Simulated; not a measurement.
# Na2WO4 (Fd-3m): O_i (8-fold void), q = −1, part 2 of 2

One charge state (−1) of a self-interstitial in Na2WO4 (Fd-3m), run in a cell of 56 host atoms with 1 O put in.

Plane-wave PAW DFT, PBEsol; relaxation and single points of a defect supercell at fixed charge in a uniform background.

So far: The structure; Relaxation, PBEsol.

## 3. Levels and charges at this geometry

Level of this step: plane-wave PAW DFT, PBEsol; single point of a charged defect supercell on the structure relaxed with PBEsol.

The relaxed structure is kept and the sampling changed to a 2×2×2 shifted mesh. This run also reports how far each state near the gap is spread, and the spin density at the nuclei.

The sampling is now a 2×2×2 shifted mesh.

Input file qm1_M1.point/input.yaml:

```yaml
crystal:
  checkpoint: "../qm1_M1.relax.run"
  host: checkpoint
total_charge: -1
basis:
  ecutwfc: 420
  xc_grid: 2
hamiltonian:
  xc: pbesol
kpoints:
  mp_grid: { grid: [2, 2, 2], shift: [0.5, 0.5, 0.5] }
magnetization:
  spin_polarized: true
  initial_magnetization: 1
  spin_locking: { lock_magnetization: hard }
scf:
  occupations: { method: fermi_dirac, width: 0.01 }
  max_iter: 60
output:
  forces: true
  eigenvalues: true
  charged_corrections:
    epsilon: 2.87
    static_epsilon: 6.09
    defect_position: [0.25, 0.25, 0.25]
  eigenstates: { localisation: true }
  populations: true
  efg: {}
checkpoint:
  read: "../qm1_M1.relax.run"
  write: "../qm1_M1.point.run"
  compress: false
  write_wavefunctions: false
  write_every: 100000
```

Run with:

```sh
$ dft run input.yaml --threads 4 --pin off --max-ram 7536MiB --backend cpu --events-out ev --progress --plain --runs-dir out
```

Numbers of over 12 decimals in the logs are rounded to 6 here.

The log of the run:

```text
[...]
crystal.checkpoint: the structure is that of <dir>, a `relax` run, at its step 11: its result, under pbesol at a charge of -1 e; 57 atoms read, 0 with a starting moment; crystal.structure_sha256 for this input is
W: output.efg is read without spin–orbit coupling, which moves field gradients at and beside such atoms by some per cent and up to a factor of two; PAW files take it under magnetization.noncollinear and magnetization.spin_orbit
[...]
Crystal: 57 atoms, lattice volume = 755.835 Å³
Basis set: ecut = 420 eV, 14771 PW (Γ), exchange–correlation on 128×128×128 points (8 copies of the dense FFT grid, shifted against one another)
Bands: 285, of which v1, the nominal top of the filled ones, is band 228 counted from 1 (227 counted from 0)
Symmetry: 1 space group operations
[...]
k-points: 4 of 8 (time reversal used)
[...]
Stability of the state it starts from, as read at its close in the collinear treatment: not read negative (Ritz values of 1 − χ₀K, real part plus size of imaginary part, from 0.74 to 0.95, by its mixing steps under no symmetry); [...]
Starting moments: Σ|m| = 1 μB on 57 of 57 sites; this step starts from the density that it was given
[...]
iter 1 solved again at ethr=5.24e-7 eV; its pass at ethr=3.10e-3 eV (dr2=2.38e-3 eV) is discarded
[...]
SCF iter   5: F=-124201.355487 eV  HF=-124201.355487 eV  |F-HF|=7.57e-10  |Δ(HF+E_count)|=   1.19e-8  Δρ=1.32e-6 (↑1.31e-6 ↓1.32e-6)  dr2=4.51e-8  dr2_m=1.11e-9  M=1.000 μB ∫|m|=1.089 μB  ethr=2.20e-11  ⟨swp⟩=4.0  Hψ=5457  notcnv=0
SCF 1 converged in 5 iterations: F = -124201.355487 eV  dr2 = 4.51e-8
[...]
SCF converged after 5 iterations
Magnetization: 1.0000 μB (228.0000 up, 227.0000 down)
Absolute magnetization: 1.0911 μB (∫|ρ↑−ρ↓|, with the PAW one-centre terms)
[...]
Per-site moments (μB) at R_I (Å): [(0.00286933, 0.896655), (1.4269264607815761e-5, 0.950337), (1.55905938190119e-5, 0.949810), [... 54 left out ...]
Free energy (F): -124201.355487 eV
[...]
Internal energy: -124201.355487 eV  (E = F + TS)
E sigma→0 (E₀):  -124201.355487 eV
Fermi energy:    7.429757 (↑ 7.923287, ↓ 7.429757) eV
[...]
--- Forces (eV/Å), atoms counted from 1 ---
  atom   1  Na     0.00645830    -0.00472400    -0.00386960
  atom   2  Na     0.00070875    -0.00217824    -0.00103715
  [... 2 atoms left out ...]
  atom   5  Na    -0.00284148     0.00401995    -0.00391752
  [... 3 atoms left out ...]
  atom   9  Na    -0.01012984    -0.00512207     0.00497792
  [... 3 atoms left out ...]
  atom  13  Na     0.00284121     0.00725708     0.00243267
  [... 24 atoms left out ...]
  atom  38  O      0.00146208     0.00152394     0.00248823
  [... 2 atoms left out ...]
  atom  41  O      0.00392543    -0.00155484    -0.00161216
  [... 3 atoms left out ...]
  atom  45  O      0.00374299    -0.00106172     0.00388556
  [... 3 atoms left out ...]
  atom  49  O     -0.00208446     0.00010376    -0.00053935
  [... 3 atoms left out ...]
  atom  53  O     -0.00311991    -0.00174581     0.00056780
  [... 3 atoms left out ...]
  atom  57  O      0.00092025    -0.00418999    -0.00498702
  max |Σ_I F_I| component: 1.25e-4 eV/Å
--- PAW observables at the nuclei: V_zz in 10²¹ V/m², potentials from the cell's mean, atoms counted from 1 ---
  atom   1  Na V_zz =    -0.874097   η = 0.0416   by run symmetry: allowed
            electrostatic potential = -980.410828 V   contact ρ = 5876.222686 e/Å³   contact ρ_s (e/Å³): all electrons +0.058951, valence +0.061544
  [... 6 lines on atoms farther from the defect left out ...]
  atom   5  Na V_zz =    -0.674321   η = 0.0273   by run symmetry: allowed
[...]
atom   9  Na V_zz =    -2.053224   η = 0.1135   by run symmetry: allowed
[...]
atom  13  Na V_zz =    -2.057175   η = 0.1114   by run symmetry: allowed
[...]
atom  38  O  V_zz =    +1.805613   η = 0.2494   by run symmetry: allowed
[...]
atom  41  O  V_zz =    +1.187170   η = 0.4203   by run symmetry: allowed
[...]
atom  45  O  V_zz =    +1.339722   η = 0.3408   by run symmetry: allowed
[...]
atom  49  O  V_zz =    +0.606228   η = 0.4272   by run symmetry: allowed
[...]
atom  53  O  V_zz =    +0.601329   η = 0.4408   by run symmetry: allowed
[...]
atom  57  O  V_zz =   +24.438205   η = 0.0193   by run symmetry: allowed
[...]
--- Charged-cell corrections in eV (Makov–Payne, q = -1.000 e, ε = 2.870 of the electrons, 6.090 with the ions) ---
[...]
E_corr1          = +0.781392  (monopole, q²α_M/2εL)
  F Makov-Payne    = n/a  (the rows are of the electrons' constant alone; dft place-levels tells what screens the charge)
[...]
--- Band table (eV; the first three rows and the last of 8) ---
[...]
[... further k-points left out ...]
--- Löwdin populations: 57 sites ---
  site symbol       q [e]    m [muB]
     0     Na      8.2667    -0.0014
     1     Na      8.2690    -0.0000
  [... 2 atoms left out ...]
     4     Na      8.2660    -0.0005
  [... 3 atoms left out ...]
     8     Na      8.2654    -0.0050
  [... 3 atoms left out ...]
    12     Na      8.2655    -0.0049
  [... 24 atoms left out ...]
    37      O      6.7305     0.0001
  [... 2 atoms left out ...]
    40      O      6.5785     0.0414
  [... 3 atoms left out ...]
    44      O      6.5653     0.0501
  [... 3 atoms left out ...]
    48      O      6.6440     0.0003
  [... 3 atoms left out ...]
    52      O      6.6432     0.0003
  [... 3 atoms left out ...]
    56      O      6.7779     0.8788
  spilling = 0.004674 (of n_electrons = 455.000000)
```

Run time: 89 s. Hardware: 4 threads of Arm Neoverse V2, shared host; peak memory 4.3 GiB.

Under PBEsol at a 2×2×2 shifted mesh the largest force component on this structure is 0.01 eV/Å.

From eigenstates.tsv, first k-point; energies on the run's zero. The participation number counts the atoms that a state is spread over, of 57; bands count from 0.

```tsv
spin	band	energy (eV)	occupation	participation	largest share on	share
down	221	4.370	1.00	18.5	O40	0.13
down	222	4.409	1.00	15.0	O41	0.18
down	223	4.416	1.00	15.4	O45	0.18
down	224	4.466	1.00	11.1	O45	0.17
down	225	6.656	1.00	1.6	O57	0.80
down	226	6.838	1.00	1.6	O57	0.79
down	227	8.021	0.00	1.9	O57	0.72
down	228	9.574	0.00	8.5	W18	0.22
down	229	9.599	0.00	8.9	W18	0.22
down	230	9.616	0.00	10.7	W17	0.24
down	231	9.635	0.00	8.8	W18	0.21
up	222	4.391	1.00	19.6	O41	0.13
up	223	4.395	1.00	19.7	O45	0.13
up	224	4.437	1.00	13.7	O44	0.15
up	225	5.850	1.00	2.4	O57	0.63
up	226	6.073	1.00	1.6	O57	0.80
up	227	6.276	1.00	1.6	O57	0.79
up	228	9.574	0.00	8.5	W19	0.22
up	229	9.599	0.00	9.0	W18	0.22
up	230	9.616	0.00	10.7	W17	0.24
up	231	9.634	0.00	8.8	W18	0.21
up	232	9.671	0.00	7.3	W17	0.28
```

Under PBEsol at the first k-point of a 2×2×2 shifted mesh, the highest filled state is spin down, spread over 2 of 57 atoms, and the lowest empty one, 1.18 eV above it, is spin down, spread over 2 of 57 atoms.

Valence electrons by atom (Löwdin), nearest atoms first, with the excess over far atoms of the same element, which can also hold differences between inequivalent host sites (the log counts sites from 0):

```tsv
atom	distance from the centre (Å)	electrons	excess
O57	0.50	6.778	0.018
Na5	1.84	8.266	-0.003
Na1	1.87	8.267	-0.002
Na13	2.25	8.266	-0.003
Na9	2.26	8.265	-0.003
O49	2.39	6.644	-0.116
O53	2.39	6.643	-0.117
O41	2.43	6.579	-0.182
```

The largest moments in the atoms' spheres: O57 0.75, O45 0.05, O41 0.04, W22 0.01, W23 0.01, Na5 0.00 μB.

Contact couplings A = (2/3) μ0 ge μB gN μN ρs / (2S h), for each element's most abundant magnetic isotope:

```tsv
atom	isotope	distance from the centre (Å)	contact spin density (e/Å³)	A (MHz)
O45	17O	2.45	1.09	-97.6
O41	17O	2.43	0.915	-82.2
W22	183W	4.16	1.82	50.9
W23	183W	4.15	1.59	44.4
O57	17O	0.50	0.224	-20.1
Na9	23Na	2.26	-0.110	-19.2
Na13	23Na	2.25	-0.109	-19.2
Na5	23Na	1.84	0.0890	15.6
Na1	23Na	1.87	0.0590	10.3
O53	17O	2.39	-0.0478	4.3
```

From the caveats of place-levels on the PBEsol run of this state at a 2×2×2 shifted mesh, each cut to its opening words:

- charge −1 (1 μB): it parts from the run at its places by a charge that spreads by about 1.6 Å along one vector (1.6 Å or more is wide), by the spins about the atoms, where the [...]
- charge −1 (1 μB): its alignment with the host at atomic sites is doubtful: the mean over the far sites moves by +0.1313 eV from their farther parts to their nearer, more than [...]
- charge −1 (1 μB): flagged: stability check not made

## 4. Results

```
charge                                                                 : −1
total moment                                                           : 1.00 μB, locked in the input
energy gained in the first finished relaxation of this state as set up : 3.13 eV, from the start as set up
largest displacement from the places given at the start                : 0.50 Å
neighbours of O57                                                      : Na 2.03, Na 2.03, Na 2.17, Na 2.19, O 2.22, O 2.26 Å
correction by place-levels, image charge and alignment (PBEsol)        : 0.18 eV
highest filled state at the first k-point                              : spin down, spread over 2 of 57 atoms
lowest empty state at the first k-point                                : 1.18 eV above it, spin down, spread over 2 of 57 atoms
largest moment in an atom's sphere                                     : 0.75 μB on O57
largest contact hyperfine coupling                                     : -98 MHz (17O, O45)
```

**Reading.** At charge −1 the cell relaxes by 3.13 eV from its start (a figure that depends in part on that start) in its first finished relaxation; after the last one (PBEsol) atoms stand up to 0.50 Å from the places given at the start; at the first k-point the highest filled state is spread over 2 of 57 atoms and the lowest empty one lies 1.18 eV above it. place-levels (PBEsol) holds charge −1 at 1 μB, and puts (0/−1) at 2.03 eV (no change of the lowest state) and (−1/−2) at 4.58 eV above the valence top, with a gap of 4.98 eV. The energy fell by 3.126 eV from the randomly displaced start; against the sites as typed, O57 ends farthest off, by 0.50 Å, once the mean shift is taken out. Against a neutral run at the same places, place-levels reads the difference in charge as narrow (1.58 Å where it is widest against the cell, wide from 1.58 Å); the carrier so read can be that of either run. What this leaves open: PBEsol makes the gap too small and tends to spread out bound carriers; spin–orbit coupling, which can matter with heavy atoms, is left out.

[Logs are printed without paths, hosts, clocks, repeated set-up lines and the standing remarks that a program may print on its own settings, such as how far it seeks lower states.]

[Hosts, paths, dates, database ids (printed as entryN), source tags and the programs' standing remarks are cut or masked in the printed files.]

[A defect's name tells the site on which it was built; relaxed atoms can leave that site.]

[For some hosts the program warned that the k-mesh of the response run may be too coarse for force constants and the static dielectric constant; such warnings are not shown here.]
